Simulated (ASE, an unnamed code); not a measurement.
**How settings change the result for void in ZrH (64 atoms)**

One fixed geometry of void in ZrH (64 atoms) is solved on a ladder of settings. A setting counts as converged where the r.m.s. difference of forces stays under 1 % of the r.m.s. force.

Method: Kohn-Sham DFT, PBE, PAW (set soft_2), plane waves, in the unnamed code.

### 1. Set-up

The cell holds 64 atoms: 32 Zr and 32 H. Its edges and angles: a = 9.728 Å, b = 9.728 Å, c = 9.896 Å, α = 90.0°, β = 90.0°, γ = 90.0°. It derives from ZrH (P4_2/mmc, COD entry), repeated 3×3×2. P4_2/mmc (COD entry) ZrH (cell 3.243, 3.243, 4.948, 90, 90, 90), 3 x 3 x 2 conventional cells, the 4 Zr, 4 H nearest the centre removed; not relaxed, displaced by a Gaussian of 0.02 Å. Nearest the centre at fractional (0.547, 0.545, 0.519): H55 at 2.77 Å, H41 at 2.79 Å, Zr62 at 3.03 Å, Zr37 at 3.11 Å, H39 at 3.15 Å, H35 at 3.23 Å, Zr34 at 3.44 Å, Zr43 at 3.47 Å.

What the set-up can't give: The main run has no spin polarisation, so any moments at edges, vacancies or dangling bonds can't form in it.

### 2. Plane-wave single point

This run is the reference for what follows, at a cutoff of 420 eV.

File input.yaml:

```yaml
crystal:
  lattice:
    - [9.7284, 0.0, 0.0]
    - [0.0, 9.7284, 0.0]
    - [0.0, 0.0, 9.896]
  atoms:
    - { symbol: Zr, position: [0.0004, 0.16229, 0.99945] }
    - { symbol: Zr, position: [0.16852, 0.99972, 0.25136] }
    - { symbol: H, position: [0.00019, 0.00028, 0.3745] }
    - { symbol: H, position: [0.00196, 0.99952, 0.12541] }
    - { symbol: Zr, position: [0.99999, 0.16331, 0.50272] }
    - { symbol: Zr, position: [0.16446, 0.00364, 0.7505] }
    - { symbol: H, position: [0.99741, 0.0003, 0.87502] }
    - { symbol: H, position: [0.00249, 0.99636, 0.62858] }
    - { symbol: Zr, position: [0.00119, 0.50332, 0.00203] }
    - { symbol: Zr, position: [0.16272, 0.33401, 0.25136] }
    - { symbol: H, position: [0.00314, 0.33581, 0.37254] }
    - { symbol: H, position: [0.99908, 0.33132, 0.12635] }
    - { symbol: Zr, position: [0.9972, 0.502, 0.50315] }
    - { symbol: Zr, position: [0.16723, 0.33238, 0.74906] }
    - { symbol: H, position: [0.9996, 0.33923, 0.87248] }
    - { symbol: H, position: [0.00292, 0.33365, 0.62489] }
    - { symbol: Zr, position: [0.99816, 0.83179, 0.99765] }
    - { symbol: Zr, position: [0.16381, 0.6652, 0.25088] }
    - { symbol: H, position: [0.99916, 0.66717, 0.37581] }
    - { symbol: H, position: [0.998, 0.66534, 0.12264] }
    - { symbol: Zr, position: [0.99682, 0.8329, 0.49874] }
    - { symbol: Zr, position: [0.16705, 0.66777, 0.75454] }
    - { symbol: H, position: [0.00044, 0.66981, 0.87307] }
    - { symbol: H, position: [0.99959, 0.66835, 0.62552] }
    - { symbol: Zr, position: [0.3342, 0.16727, 0.00063] }
    - { symbol: Zr, position: [0.50181, 0.00042, 0.24898] }
    - { symbol: H, position: [0.33387, 0.00041, 0.37331] }
    - { symbol: H, position: [0.33075, 0.00209, 0.12636] }
    - { symbol: Zr, position: [0.33583, 0.16667, 0.5006] }
    - { symbol: Zr, position: [0.50066, 0.00015, 0.75076] }
    - { symbol: H, position: [0.33169, 0.99921, 0.87703] }
    - { symbol: H, position: [0.33556, 0.00077, 0.62231] }
    - { symbol: Zr, position: [0.33329, 0.4964, 0.99805] }
    - { symbol: Zr, position: [0.49493, 0.33111, 0.2475] }
    - { symbol: H, position: [0.33543, 0.33372, 0.37741] }
    - { symbol: H, position: [0.33338, 0.33115, 0.12212] }
    - { symbol: Zr, position: [0.50158, 0.33449, 0.75105] }
    - { symbol: H, position: [0.3342, 0.32953, 0.87591] }
    - { symbol: H, position: [0.32882, 0.33309, 0.62551] }
    - { symbol: Zr, position: [0.33173, 0.83227, 0.99891] }
    - { symbol: H, position: [0.33182, 0.66324, 0.37355] }
    - { symbol: H, position: [0.33136, 0.66746, 0.12743] }
    - { symbol: Zr, position: [0.33299, 0.83027, 0.50287] }
    - { symbol: H, position: [0.33547, 0.66297, 0.87396] }
    - { symbol: Zr, position: [0.66357, 0.16232, 0.002] }
    - { symbol: Zr, position: [0.8293, 0.0007, 0.25413] }
    - { symbol: H, position: [0.66853, 0.99896, 0.37522] }
    - { symbol: H, position: [0.66667, 0.99831, 0.12298] }
    - { symbol: Zr, position: [0.66967, 0.16676, 0.49997] }
    - { symbol: Zr, position: [0.83581, 0.0029, 0.75087] }
    - { symbol: H, position: [0.66511, 0.99812, 0.87386] }
    - { symbol: H, position: [0.66776, 0.0015, 0.62584] }
    - { symbol: Zr, position: [0.66808, 0.49993, 0.99976] }
    - { symbol: Zr, position: [0.83463, 0.33527, 0.24899] }
    - { symbol: H, position: [0.66826, 0.334, 0.37263] }
    - { symbol: H, position: [0.66473, 0.33328, 0.127] }
    - { symbol: Zr, position: [0.83416, 0.33203, 0.74998] }
    - { symbol: H, position: [0.6672, 0.33457, 0.87777] }
    - { symbol: Zr, position: [0.66219, 0.83406, 0.00081] }
    - { symbol: Zr, position: [0.83238, 0.6682, 0.24792] }
    - { symbol: H, position: [0.66568, 0.66435, 0.12535] }
    - { symbol: Zr, position: [0.66664, 0.83261, 0.50383] }
    - { symbol: Zr, position: [0.83166, 0.66465, 0.75188] }
    - { symbol: H, position: [0.66696, 0.66902, 0.87553] }
kpoints:
  mp_grid: { grid: [2, 2, 2] }
hamiltonian:
  xc: pbe
scf:
  occupations: { method: fermi_dirac, width: 0.025 }
output:
  forces: true
  stress: true
  populations: true
  dos:
    method: { smearing: { sigma: 0.08 } }
    de: 0.1
    projected: { site_lists: { H: [H], Zr: [Zr] } }
  eigenvalues: true
  write_density: true
  write_potential: true
  volumetric_format: npy
  elf: true
```

Run with:

```console
$ dft run input.yaml --threads 4 --pin off --max-ram 8192MiB --backend cpu --events-out ev --progress --plain --runs-dir out
```

Numbers of over 12 decimals in the logs are rounded to 6 here.

Log:

```text
Engine: dft, x86_64-unknown-linux-gnu
Pseudopotentials: kind: paw
Pseudopotential: Zr, paw, valence charge 12, recommended cutoff 420 eV (normal), Zr.paw
Pseudopotential: H, paw, valence charge 1, recommended cutoff 420 eV (normal), H.paw
Functional definition: PBE
  parameter kappa = 0.804
  parameter beta = 0.066725
  exchange = pbe_x(kappa = kappa, mu = beta*pi^2/3)
  correlation = pbe_c(beta = beta)
Crystal: 64 atoms, lattice volume = 936.575 Å³
Basis set: ecut = 420 eV, 18301 PW (Γ), exchange–correlation on 144×144×144 points (8 copies of the dense FFT grid, shifted against one another)
Bands: 272, of which v1, the nominal top of the filled ones, is band 208 counted from 1 (207 counted from 0)
Symmetry: 1 space group operations
Space group: P1 (ITA 1), of the structure as read, at distance tolerance 9.8e-5 Å
k-points: 8
Non-local potential: Zr, projectors of the file, l = 0: 3, l = 1: 2, l = 2: 2, l = 3: 2
Non-local potential: H, projectors of the file, l = 0: 2, l = 1: 1
PAW form: soft (Blöchl's): semilocal exchange-correlation on the pseudo side does not see the compensation charge
PAW one-centre angular grid: Zr, 590 points (default); XC on 64 Gauss nodes
PAW one-centre angular grid: H, 110 points (default); XC on 64 Gauss nodes
Initial density: superposition of atomic densities (neutral atoms: chi_scale 0, normalization atom), corrected by the library's trained network
Initial wavefunctions: pseudopotential atomic-orbital guess
Functional: x = pbe(κ = 0.804, μ = 0.219515), c = pbe(β = 0.066725)
SCF iter   1: F=—  HF=-134407.167887 eV  |F-HF|=—  |Δ(HF+E_count)|=         —  Δρ=8.35e-3  dr2=2.64e0  ethr=1.77e-3  ⟨swp⟩=7.9  Hψ=9024  notcnv=0  defer=79
preconditioner: auto → LDOS  [metal: Δε(μ)=0.013 eV  Ē_g=4.532 eV  σ=0.025 eV  W_gap=0.12  n_scr=202 (ndim 8)  ℏωp=15.3 eV  f_vac=0.027  D(μ)=38.14/eV (n_scr^D=312)  β→1.0]
SCF iter   2: F=—  HF=-134407.009945 eV  |F-HF|=—  |Δ(HF+E_count)|=   1.58e-1  Δρ=3.05e-3  dr2=2.24e-1  ethr=6.34e-4  ⟨swp⟩=2.0  Hψ=3106  notcnv=0  defer=303
SCF iter   3: F=—  HF=-134406.993961 eV  |F-HF|=—  |Δ(HF+E_count)|=   1.60e-2  Δρ=9.03e-4  dr2=2.53e-2  ethr=5.37e-5  ⟨swp⟩=2.2  Hψ=2633  notcnv=0  defer=303
SCF iter   4: F=—  HF=-134406.991931 eV  |F-HF|=—  |Δ(HF+E_count)|=   2.03e-3  Δρ=3.12e-4  dr2=1.59e-3  ethr=6.08e-6  ⟨swp⟩=2.0  Hψ=3284  notcnv=0  defer=303
SCF iter   5: F=—  HF=-134406.991655 eV  |F-HF|=—  |Δ(HF+E_count)|=   2.76e-4  Δρ=7.86e-5  dr2=9.09e-5  ethr=3.83e-7  ⟨swp⟩=2.0  Hψ=3286  notcnv=0  defer=303
SCF iter   6: F=—  HF=-134406.992868 eV  |F-HF|=—  |Δ(HF+E_count)|=   1.21e-3  Δρ=2.44e-5  dr2=1.22e-5  ethr=2.19e-8  ⟨swp⟩=2.0  Hψ=3645  notcnv=0  defer=303
SCF iter   7: F=—  HF=-134406.992869 eV  |F-HF|=—  |Δ(HF+E_count)|=   1.03e-6  Δρ=8.30e-6  dr2=1.34e-6  ethr=2.94e-9  ⟨swp⟩=2.0  Hψ=3309  notcnv=0  defer=303
SCF iter   8: F=—  HF=-134406.992869 eV  |F-HF|=—  |Δ(HF+E_count)|=   3.18e-7  Δρ=2.99e-6  dr2=2.03e-7  ethr=3.23e-10  ⟨swp⟩=2.0  Hψ=3262  notcnv=0  defer=303
SCF iter   9: F=-134406.992869 eV  HF=-134406.992869 eV  |F-HF|=6.52e-9  |Δ(HF+E_count)|=   2.87e-8  Δρ=9.88e-7  dr2=1.68e-8  ethr=2.40e-11  ⟨swp⟩=18.6  Hψ=15820  notcnv=0
SCF 1 converged in 9 iterations: F = -134406.992869 eV  dr2 = 1.68e-8
  greatest PAW one-centre occupation: 0.996 electrons in one spin orbital (limit 2), on the Zr atom at site 61 (counted from 0), in its partial waves of l = 0
SCF converged after 9 iterations
Free energy (F): -134406.992869 eV
Harris-Foulkes:  -134406.992869 eV  (|F-HF|=6.52e-9)
Internal energy: -134406.903488 eV  (E = F + TS)
E sigma→0 (E₀):  -134406.948179 eV
Entropy (-TS):   -0.089381 eV (-1.397 meV/atom)
Fermi energy:    10.995778 eV
--- Per-component energies (eV) ---
  E_band       = -4215.078297
  E_kinetic    = 11087.671718
  E_local      = -27469.429391  (includes V_loc(G=0)·N_el)
  E_nonlocal   = 2592.147206
  E_hartree    = 9323.321397
  E_xc         = -5463.538954
  E_vxc        = -6485.513456  (∫ρ·V_xc dr)
  E_paw        = -94540.393272  (= ΣΔE_a)
  E_vpaw       = -2586.555996  (= ΣTr[D̂ρ^β])
  E_aug_tail   = -0.039743  (compensation charges beyond the density's cutoff)
  E_ewald      = -29936.642449
  E_smearing   = -0.089381  (= −TS)
  E_closure    = 0.000000  (closes the sum)
  Σ components = -134406.992869   (vs F -134406.992869, Δ=0.00e0)
--- Forces (eV/Å), atoms counted from 1 ---
  atom   1  Zr    -0.06831418     0.70387040     0.15987171
  atom   2  Zr    -0.24835647    -0.02646079    -0.08139990
  atom   3  H     -0.04656584    -0.02918438    -0.00400727
  atom   4  H     -0.16418848    -0.09225625     0.05675232
  atom   5  Zr     0.02855920     0.59166150    -0.20274127
  atom   6  Zr     0.66434098    -0.34293053     0.02377739
  atom   7  H      0.15119562    -0.09991987     0.02614122
  atom   8  H     -0.15992875     0.07576202    -0.18906436
  atom   9  Zr    -0.10186659    -0.64869564    -0.25480345
  atom  10  Zr     0.74769480    -0.18860073     0.08605060
  atom  11  H     -0.28292037    -0.12451770     0.44232127
  atom  12  H      0.05378465     0.02207025    -0.27449728
  atom  13  Zr    -0.14733337    -0.24717964    -0.13004547
  atom  14  Zr     0.20182872     0.00785829     0.06292920
[...]
atom  63  Zr    -0.54754712     0.08405246     0.18378760
  atom  64  H     -0.13278260    -0.17041927     0.05993474
  max |Σ_I F_I| component: 2.12e-5 eV/Å
--- Stress (GPa, compression-positive) ---
       -1.244592      -0.031961      -0.233081
       -0.031961      -1.265019       0.045335
       -0.233081       0.045335      -1.784646
  P = ⅓ Tr σ = -1.4314 GPa (-14.314 kbar)
--- Band table (eV; the first three rows and the last of 8) ---
  k-point 0: bands = ["-38.3144", "-38.2046", "-38.1126", "-38.1065", [... 256 levels ...], "13.4935", "13.5095", "13.5695", "13.6096", "13.6841", "13.7062", "13.7980", "13.8941", "13.9394", "13.9768", "13.9975", "14.0087"]
[...]
--- Löwdin populations: 64 sites ---
  site symbol       q [e]
     0     Zr     11.7187
     1     Zr     11.7317
     2      H      1.1736
[...]
63      H      1.1989
  spilling = 0.006481 (of n_electrons = 416.000000)
```

Elapsed: 78 s, on 4 threads of AMD EPYC 7R43, shared host; peak memory 5.5 GiB; 4.9 min of CPU time.

Reading the cycles: dr2 is the Hartree energy of the density residual (eV), the measure of convergence; HF is the Harris–Foulkes estimate of the energy, which meets the free energy F at convergence.

Read from the output:

```
free energy                             : -134406.9929 eV
free energy per atom                    : -2100.1093 eV/atom
SCF cycles                              : 9
pressure                                : -1.431 GPa
r.m.s. force component                  : 0.319 eV/Å
longest force                           : 1.713 eV/Å
Fermi energy                            : 11 eV
levels partly filled by over 2 per cent : 39
spilling of the projection              : 0.006481
```

The r.m.s. force component of 0.32 eV/Å and the pressure of -1.4 GPa set the scale for the differences below.

### 3. JTH PAW set (990 eV)

Another set of potentials is tried, to see how much of the result hangs on them. Both sets freeze the same number of core electrons. Besides, the cutoff goes from 420 to 990 eV.

This step: Kohn-Sham DFT, PBE, PAW (jth set), plane waves (unnamed code).

input.yaml, the sections that differ from step 2:

```yaml
hamiltonian:
  xc: pbe
  pseudopotentials: { kind: paw, source: jth }
output:
  forces: true
  stress: true
  populations: intrinsic
  dos:
    method: { smearing: { sigma: 0.15 } }
    de: 0.1
    projected: { site_lists: { H: [H], Zr: [Zr] } }
  eigenvalues: true
# crystal, kpoints, scf: as in step 2
```

Log:

```text
Warning: <dir> the checks of this Zr dataset prove no rule for summing its radial tables, as where they were carried onto another mesh than they were made on, and Gregory's rule is taken, under which a leading mesh point left out moves its sums only by what lay on the interval it spanned. [...]
Warning: <dir> the checks of this H dataset prove no rule for summing its radial tables, as where they were carried onto another mesh than they were made on, and Gregory's rule is taken, under which a leading mesh point left out moves its sums only by what lay on the interval it spanned. [...]
Zr: projections on atomic orbitals take those of the free atom [Ar 3d10] 4s2 4p6 4d2 5s2 5p0, of charge +0.00 (hamiltonian.pseudopotentials.projection_atoms); the dataset's partial waves leave at most 1.4e-5 of an orbital's norm unspanned inside its sphere
[...]
Crystal: 64 atoms, lattice volume = 936.575 Å³
Basis set: ecut = 990 eV, 66247 PW (Γ), exchange–correlation on 200×200×216 points (8 copies of the dense FFT grid, shifted against one another)
Bands: 272, of which v1, the nominal top of the filled ones, is band 208 counted from 1 (207 counted from 0)
Symmetry: 1 space group operations
[...]
k-points: 8
[...]
SCF iter   1: F=—  HF=-134313.586525 eV  |F-HF|=—  |Δ(HF+E_count)|=         —  Δρ=8.55e-2  dr2=1.16e2  ethr=3.10e-3  ⟨swp⟩=6.8  Hψ=10852  notcnv=0  defer=205
[...]
SCF iter  10: F=—  HF=-134277.745390 eV  |F-HF|=—  |Δ(HF+E_count)|=   1.04e-7  Δρ=2.72e-6  dr2=1.42e-7  ethr=2.76e-10  ⟨swp⟩=2.0  Hψ=3551  notcnv=0  defer=302
SCF iter  11: F=-134277.745390 eV  HF=-134277.745390 eV  |F-HF|=7.71e-9  |Δ(HF+E_count)|=   7.92e-9  Δρ=9.56e-7  dr2=1.42e-8  ethr=2.40e-11  ⟨swp⟩=14.8  Hψ=11522  notcnv=0
SCF 1 converged in 11 iterations: F = -134277.745390 eV  dr2 = 1.42e-8
[...]
SCF converged after 11 iterations
Free energy (F): -134277.745390 eV
[...]
Internal energy: -134277.656142 eV  (E = F + TS)
E sigma→0 (E₀):  -134277.700766 eV
Entropy (-TS):   -0.089247 eV (-1.394 meV/atom)
Fermi energy:    10.873871 eV
[...]
Σ components = -134277.745390   (vs F -134277.745390, Δ=0.00e0)
--- Forces (eV/Å), atoms counted from 1 ---
  atom   1  Zr    -0.06838384     0.70275799     0.15972795
  atom   2  Zr    -0.24812545    -0.02629282    -0.08157518
  atom   3  H     -0.04657254    -0.02929288    -0.00391620
  atom   4  H     -0.16397226    -0.09207862     0.05639784
[...]
atom  64  H     -0.13201414    -0.17015497     0.06062968
  max |Σ_I F_I| component: 2.25e-5 eV/Å
--- Stress (GPa, compression-positive) ---
       -1.254934      -0.032295      -0.233378
       -0.032295      -1.280072       0.044973
       -0.233378       0.044973      -1.811850
  P = ⅓ Tr σ = -1.4490 GPa (-14.490 kbar)
--- Band table (eV; the first three rows and the last of 8) ---
[...]
--- intrinsic populations: 64 sites ---
  site symbol       q [e]
     0     Zr     11.7865
     1     Zr     11.7990
     2      H      1.1827
[...]
63      H      1.2110
  spilling = -0.000000 (of n_electrons = 416.000000)
```

Elapsed: 5.5 min, on 4 threads; peak memory 7.4 GiB; 20 min of CPU time.

The program notes that it cut back its work space to fit the memory limit. Further notices: radial quadrature taken.

Keys that differ from the reference: hamiltonian.pseudopotentials.kind = "paw" and hamiltonian.pseudopotentials.source = "jth".

Forces differ from the reference by 0.65 meV/Å r.m.s., 0.21 % of their size. It took 5.5 min and 11 cycles; the reference's time can't be set against it, since the two runs asked for unlike analyses.

### 4. Γ point alone

Dropping to Γ tests how far the cell itself samples the zone.

This step: Kohn-Sham DFT, PBE, PAW (set soft_2), plane waves (unnamed code).

input.yaml, the sections that differ from step 3:

```yaml
kpoints:
  mp_grid: { grid: [1, 1, 1] }
hamiltonian:
  xc: pbe
output:
  forces: true
  stress: true
  populations: intrinsic
  dos:
    method: { smearing: { sigma: 0.1 } }
    de: 0.1
    projected: { site_lists: { H: [H], Zr: [Zr] } }
  eigenvalues: true
# crystal, scf: as in step 3
```

Log:

```text
[...]
Crystal: 64 atoms, lattice volume = 936.575 Å³
Basis set: ecut = 420 eV, 18301 PW (Γ), exchange–correlation on 144×144×144 points (8 copies of the dense FFT grid, shifted against one another)
Bands: 272, of which v1, the nominal top of the filled ones, is band 208 counted from 1 (207 counted from 0)
Symmetry: 1 space group operations
[...]
k-points: 1
[...]
SCF iter   1: F=—  HF=-134406.780646 eV  |F-HF|=—  |Δ(HF+E_count)|=         —  Δρ=1.08e-2  dr2=2.35e0  ethr=1.77e-3  ⟨swp⟩=6.0  Hψ=987  notcnv=0  defer=29
[...]
SCF iter   9: F=-134406.606989 eV  HF=-134406.606989 eV  |F-HF|=4.14e-8  |Δ(HF+E_count)|=   3.70e-8  Δρ=1.92e-6  dr2=8.07e-8  ethr=2.40e-11  ⟨swp⟩=12.0  Hψ=1291  notcnv=0
SCF 1 converged in 9 iterations: F = -134406.606989 eV  dr2 = 8.07e-8
[...]
SCF converged after 9 iterations
Free energy (F): -134406.606989 eV
[...]
Internal energy: -134406.524772 eV  (E = F + TS)
E sigma→0 (E₀):  -134406.565881 eV
Entropy (-TS):   -0.082217 eV (-1.285 meV/atom)
Fermi energy:    10.956682 eV
[...]
--- Forces (eV/Å), atoms counted from 1 ---
  atom   1  Zr    -0.09642796     0.58510950     0.16783249
  atom   2  Zr    -0.26950977     0.04277414    -0.08556266
  atom   3  H     -0.03130094    -0.05706283    -0.03914496
  atom   4  H     -0.14194345    -0.11070974     0.07695995
  atom   5  Zr    -0.01696402     0.30164982    -0.19571717
  atom   6  Zr     0.61358763    -0.23473795     0.08352895
  atom   7  H      0.14798926    -0.12717496     0.03857702
  atom   8  H     -0.14801471     0.05644497    -0.19766963
  atom   9  Zr    -0.20058707    -0.72085353    -0.33592094
  atom  10  Zr     0.95147502    -0.12187784     0.21301083
  atom  11  H     -0.30351182    -0.05870864     0.38660814
  atom  12  H      0.06857841     0.01140122    -0.22728211
  atom  13  Zr    -0.17727741    -0.27953996    -0.19308296
  atom  14  Zr     0.37768936    -0.00187269    -0.00667030
[...]
atom  63  Zr    -0.67633601     0.17778664     0.22518760
  atom  64  H     -0.12453162    -0.15986323    -0.05650711
  max |Σ_I F_I| component: 1.21e-4 eV/Å
--- Stress (GPa, compression-positive) ---
       -2.181981       0.002295      -0.140945
        0.002295      -2.328396       0.012415
       -0.140945       0.012415      -0.237599
  P = ⅓ Tr σ = -1.5827 GPa (-15.827 kbar)
--- Band table (eV) ---
[...]
--- intrinsic populations: 64 sites ---
  site symbol       q [e]
     0     Zr     11.7777
     1     Zr     11.7889
     2      H      1.1851
[...]
63      H      1.2173
  spilling = -0.000000 (of n_electrons = 416.000000)
```

Elapsed: 14 s, on 4 threads; peak memory 1.2 GiB; 48 s of CPU time.

Forces differ from the reference by 89 meV/Å r.m.s., 28 % of their size, far over a tolerance of 1 %; the energy by +6.0 meV/atom and the pressure by -0.15 GPa. The setting is coarser than the default on purpose.

(Continued in part 2 of 3.)

[Logs are printed without paths, hosts, clocks, repeated set-up lines and the standing remarks that a program may print on its own settings, such as how far it seeks lower states.]

[Hosts, paths, dates, database ids (printed as entryN), source tags and the programs' standing remarks are cut or masked in the printed files.]
